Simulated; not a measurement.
# λ, α²F and ρ(T) of GeRh (Pnma)

Question: is the lattice of GeRh (Pnma) stable, and if so, what are its coupling constant and resistivity?

Method: DFT PBEsol, scalar-relativistic, plane waves, PAW; PAW set soft_1.

The experiments to compare with:

For RhGe (polycrystalline, solid-state reaction), “Strong Electron-Phonon Coupling Superconductivity Induced by a Low-lying Phonon in IrGe” (2018, arxiv:1803.07238) gives, by low-temperature specific heat fit below 6 K: Sommerfeld coefficient γ (normal-state electronic coefficient, per mol formula unit) 3.55 mJ/(mol K²).

This is a report of a sequence of runs, with most program output left out.

**1. The structure**

It takes space group Pnma (No. 62, orthorhombic). Conventional cell: a = 5.700 Å, b = 3.250 Å, c = 6.480 Å, α = 90.00°, β = 90.00°, γ = 90.00°. Nearest to Ge lie 6 Rh at 2.49 to 2.57 Å. Nearest to Rh lie 6 Ge at 2.49 to 2.57 Å. Farther neighbours are not listed.

**2. Relaxing cell and atoms**

The structure is brought to rest under this functional.

input.yaml

```yaml
crystal:
  lattice:
    - [5.7, 0.0, 0.0]
    - [0.0, 3.25, 0.0]
    - [0.0, 0.0, 6.48]
  atoms:
    - { symbol: Ge, position: [0.809, 0.75, 0.564] }
    - { symbol: Ge, position: [0.191, 0.25, 0.436] }
    - { symbol: Ge, position: [0.691, 0.25, 0.064] }
    - { symbol: Ge, position: [0.309, 0.75, 0.936] }
    - { symbol: Rh, position: [0.993, 0.75, 0.202] }
    - { symbol: Rh, position: [0.007, 0.25, 0.798] }
    - { symbol: Rh, position: [0.507, 0.25, 0.702] }
    - { symbol: Rh, position: [0.493, 0.75, 0.298] }
kpoints:
  mp_grid: { grid: [6, 8, 4] }
hamiltonian:
  xc: pbesol
  pseudopotentials: { kind: paw, paw: { folder: soft_1 }, xc_functional: pbe }
scf:
  occupations: { method: gaussian, width: 0.1 }
output:
  forces: true
  stress: true
  eigenvalues: true
relax:
  adjacent_minimum: "off"
  f_tol: 0.005
  max_steps: 80
  cell: { stress_tol: 0.05 }
```

Command:

```console
$ dft run input.yaml --threads 16 --pin off --max-ram 92160MiB --backend cuda --events-out ev --progress --plain --runs-dir out --max-vram 78GiB
```

Run time: 7.1 s. Hardware: 1 × NVIDIA GB200 with 16 threads of Arm Neoverse V2, shared host; peak memory 1.2 GiB.

Step by step:

| step | energy less that of the first step (eV) | largest force component (eV/Å) | pressure (GPa) | volume (Å³) |
| --- | --- | --- | --- | --- |
| 1 | 0.0000 | 0.1006 | -2.45 | 120.04 |
| 2 | -0.0264 | 0.0334 | 0.82 | 118.28 |
| 3 | -0.0323 | 0.0335 | 0.24 | 118.87 |
| 4 | -0.0329 | 0.0293 | 0.05 | 119.14 |
| 5 | -0.0333 | 0.0186 | 0.04 | 119.13 |
| 6 | -0.0334 | 0.0029 | 0.00 | 119.14 |
| 7 | -0.0329 | 0.0029 | 0.00 | 119.14 |

The log counts 1 steps on a newly chosen plane-wave basis, not all of them marked here; energy and pressure can jump at such steps.

Forces are held to the 8 operations that the run works with; a distortion that breaks them can't arise in this run.

| conventional cell, symmetrised | before | after | change |
| --- | --- | --- | --- |
| a (Å) | 5.700 | 5.633 | -1.2 % |
| b (Å) | 3.250 | 3.322 | +2.2 % |
| c (Å) | 6.480 | 6.367 | -1.7 % |
| volume (Å³/atom) | 15.01 | 14.89 | -0.7 % |

The atoms that moved most (Å, as changes of fractional coordinates times the final cell):

| atom | dx | dy | dz | length |
| --- | --- | --- | --- | --- |
| Ge3 | 0.005 | 0.000 | 0.021 | 0.021 |
| Ge2 | 0.005 | 0.000 | -0.021 | 0.021 |
| Ge4 | -0.005 | 0.000 | -0.021 | 0.021 |
| Ge1 | -0.005 | 0.000 | 0.021 | 0.021 |
| Rh8 | 0.006 | 0.000 | 0.000 | 0.006 |
| Rh7 | -0.006 | 0.000 | 0.000 | 0.006 |
| Rh6 | -0.006 | 0.000 | 0.000 | 0.006 |
| Rh5 | 0.006 | 0.000 | 0.000 | 0.006 |

Final coordinates:

```cif
data_structure
_symmetry_space_group_name_H-M 'P 1'
_symmetry_Int_Tables_number 1
_cell_length_a 5.6331
_cell_length_b 3.3220
_cell_length_c 6.3668
_cell_angle_alpha 90.000
_cell_angle_beta 90.000
_cell_angle_gamma 90.000
_cell_volume 119.14
loop_
_atom_site_label
_atom_site_type_symbol
_atom_site_fract_x
_atom_site_fract_y
_atom_site_fract_z
_atom_site_occupancy
Ge1 Ge 0.80812 0.75000 0.56727 1
Ge2 Ge 0.19188 0.25000 0.43273 1
Ge3 Ge 0.69188 0.25000 0.06727 1
Ge4 Ge 0.30812 0.75000 0.93273 1
Rh5 Rh 0.99400 0.75000 0.20199 1
Rh6 Rh 0.00600 0.25000 0.79801 1
Rh7 Rh 0.50600 0.25000 0.70199 1
Rh8 Rh 0.49400 0.75000 0.29801 1
```

This step gave:

* pressure: -0.002737 GPa
* volume per atom: 14.89 Å³/atom
* metallic on mesh: yes
* gap on the k-mesh: 0 eV

The largest force is now 0.0029 eV/Å and the largest stress component 0.0098 GPa.

**3. Relaxing tightly for phonons**

Residual forces and stress shift phonon frequencies, so the cell is relaxed again, with tight thresholds and the mesh and smearing of this input.

input.yaml

```yaml
crystal:
  lattice:
    - [5.6331417315, 0.0, 0.0]
    - [0.0, 3.32196299, 0.0]
    - [0.0, 0.0, 6.366759447]
  atoms:
    - { symbol: Ge, position: [0.8081230309, 0.75, 0.5672713679] }
    - { symbol: Ge, position: [0.1918769691, 0.25, 0.4327286321] }
    - { symbol: Ge, position: [0.6918769691, 0.25, 0.0672713679] }
    - { symbol: Ge, position: [0.3081230309, 0.75, 0.9327286321] }
    - { symbol: Rh, position: [0.9939960524, 0.75, 0.2019876722] }
    - { symbol: Rh, position: [0.0060039476, 0.25, 0.7980123278] }
    - { symbol: Rh, position: [0.5060039476, 0.25, 0.7019876722] }
    - { symbol: Rh, position: [0.4939960524, 0.75, 0.2980123278] }
kpoints:
  mp_grid: { grid: [6, 8, 4] }
hamiltonian:
  xc: pbesol
  pseudopotentials: { kind: paw, paw: { folder: soft_1 }, xc_functional: pbe }
scf:
  occupations: { method: methfessel_paxton, width: 0.2 }
output:
  forces: true
  stress: true
  eigenvalues: true
relax:
  adjacent_minimum: "off"
  f_tol: 0.001
  max_steps: 60
  cell: { stress_tol: 0.01 }
```

It took 5.1 s on 1 × NVIDIA GB200 with 16 threads; peak memory 1.2 GiB.

The steps of the relaxation:

| step | energy less that of the first step (eV) | largest force component (eV/Å) | pressure (GPa) | volume (Å³) |
| --- | --- | --- | --- | --- |
| 1 | 0.0000 | 0.0105 | -0.02 | 119.14 |
| 2 | -0.0001 | 0.0030 | -0.01 | 119.16 |
| 3 | -0.0001 | 0.0009 | 0.00 | 119.17 |
| 4 | -0.0001 | 0.0001 | 0.00 | 119.17 |
| 5 | -0.0001 | 0.0001 | 0.00 | 119.17 |

The log counts 1 steps on a newly chosen plane-wave basis, not all of them marked here; energy and pressure can jump at such steps.

| conventional cell, symmetrised | before | after | change |
| --- | --- | --- | --- |
| a (Å) | 5.633 | 5.631 | -0.0 % |
| b (Å) | 3.322 | 3.327 | +0.1 % |
| c (Å) | 6.367 | 6.362 | -0.1 % |
| volume (Å³/atom) | 14.89 | 14.90 | +0.0 % |

This step gave:

* pressure: -0.003142 GPa
* volume per atom: 14.90 Å³/atom

The largest force is now 1.1e-4 eV/Å and the largest stress component 0.0082 GPa, small enough for phonons.

**4. Electron–phonon run: q 2×3×2, k 6×9×4, scattering 8×12×8**

Phonons, couplings and the Boltzmann equation in one run.

input.yaml

```yaml
crystal:
  lattice:
    - [5.6305781453, 0.0, 0.0]
    - [0.0, 3.326587869, 0.0]
    - [0.0, 0.0, 6.3624895527]
  atoms:
    - { symbol: Ge, position: [0.808029593, 0.75, 0.5675446803] }
    - { symbol: Ge, position: [0.191970407, 0.25, 0.4324553197] }
    - { symbol: Ge, position: [0.691970407, 0.25, 0.0675446803] }
    - { symbol: Ge, position: [0.308029593, 0.75, 0.9324553197] }
    - { symbol: Rh, position: [0.9939187089, 0.75, 0.2021635208] }
    - { symbol: Rh, position: [0.0060812911, 0.25, 0.7978364792] }
    - { symbol: Rh, position: [0.5060812911, 0.25, 0.7021635208] }
    - { symbol: Rh, position: [0.4939187089, 0.75, 0.2978364792] }
kpoints:
  mp_grid: { grid: [6, 9, 4] }
hamiltonian:
  xc: pbesol
  pseudopotentials: { kind: paw, paw: { folder: soft_1 }, xc_functional: pbe }
scf:
  occupations: { method: methfessel_paxton, width: 0.2 }
output:
  eigenvalues: true
phonons:
  method: dfpt
  qmesh: [2, 3, 2]
  temperatures: { t_max: 1000, t_step: 50 }
  qpath:
    path:
      - [[0.0, 0.0, 0.0], [0.5, 0.0, 0.0], [0.5, 0.5, 0.0], [0.0, 0.5, 0.0], [0.0, 0.0, 0.0], [0.0, 0.0, 0.5], [0.5, 0.0, 0.5], [0.5, 0.5, 0.5], [0.0, 0.5, 0.5], [0.0, 0.0, 0.5]]
      - [[0.5, 0.0, 0.0], [0.5, 0.0, 0.5]]
    npoints: 6
  electrical_resistivity:
    mesh: [8, 12, 8]
    temperatures: [20.0, 50.0, 80.0, 100.0, 150.0, 200.0, 273.0, 300.0, 400.0, 500.0, 600.0, 800.0]
  superconductivity: { mesh: [8, 12, 8] }
```

It took 2.3 min on 1 × NVIDIA GB200 with 16 threads; peak memory 6.6 GiB.

Numbers from this step:

- zero point energy: 0.2568 eV/cell
- share of imaginary modes in the plain interpolation between solved wavevectors: 0
- highest frequency, solved or plainly interpolated: 266 cm⁻¹
- Debye temperature (second moment): 341 K
- resistivity at 300 K: 70.25 μΩ cm, mean of the axes
- coupling constant λ: 0.6708
- density of states at the Fermi level: 1.905 states/eV a spin and cell
- log mean phonon energy ħω_log: 9.429 meV
- transport coupling constant λ_tr: 0.7002, 0.7028, 0.7749 (xx, yy, zz)
- Drude plasma energy: 2.489, 5.791, 3.453 eV (xx, yy, zz)
- resistivity times mean free path: 31.23, 7.496, 18.39 × 10⁻¹⁶ Ω m² (xx, yy, zz)
- second-moment phonon energy ħω₂: 14.34 meV

Some points of the scattering mesh along the symmetry lines, up to three branches each (those of largest λ), at most 39 rows; the frequencies are those of the scattering step, which can differ from the solved and plainly interpolated ones; single rows converge slowly. Mode couplings:

| q1 | q2 | q3 | branch | ħω (meV) | λ_q | half width (meV) |
| --- | --- | --- | --- | --- | --- | --- |
| 0.5 | 0.5 | 0 | 1 | 7.99 | 0.156 | 0.0598 |
| 0.5 | 0.5 | 0 | 2 | 7.99 | 0.156 | 0.0598 |
| 0.5 | 0.5 | 0 | 3 | 7.99 | 0.156 | 0.0598 |
| 0.5 | 0.0833 | 0.5 | 9 | 22.47 | 0.0214 | 0.0648 |
| 0.5 | 0.0833 | 0.5 | 13 | 24.4 | 0.0226 | 0.0804 |
| 0.5 | 0.0833 | 0.5 | 14 | 24.4 | 0.0226 | 0.0804 |
| 0 | 0.4167 | 0.5 | 1 | 3.67 | 0.442 | 0.0355 |
| 0 | 0.4167 | 0.5 | 2 | 3.67 | 0.442 | 0.0355 |
| 0 | 0.4167 | 0.5 | 3 | 8.34 | 0.271 | 0.113 |
| 0.5 | 0 | 0.5 | 9 | 22.37 | 0.0288 | 0.0864 |
| 0.5 | 0 | 0.5 | 10 | 22.37 | 0.0288 | 0.0864 |
| 0.5 | 0 | 0.5 | 23 | 31.57 | 0.0233 | 0.139 |

By its own test the run is not converged in the mesh. λ = 0.671 and 70.2 μΩ cm at 300 K. The run's own test puts 41 % between its two finest meshes on the component of the resistivity at 300 K that moves most, so it is not converged. By the run's own test λ moves by 12 % between its two finest scattering meshes.

(Part 1 of 2 ends here.)

[Logs are printed without paths, hosts, clocks, repeated set-up lines and the standing remarks that a program may print on its own settings, such as how far it seeks lower states.]

[Hosts, paths, dates, database ids (printed as entryN), source tags and the programs' standing remarks are cut or masked in the printed files.]
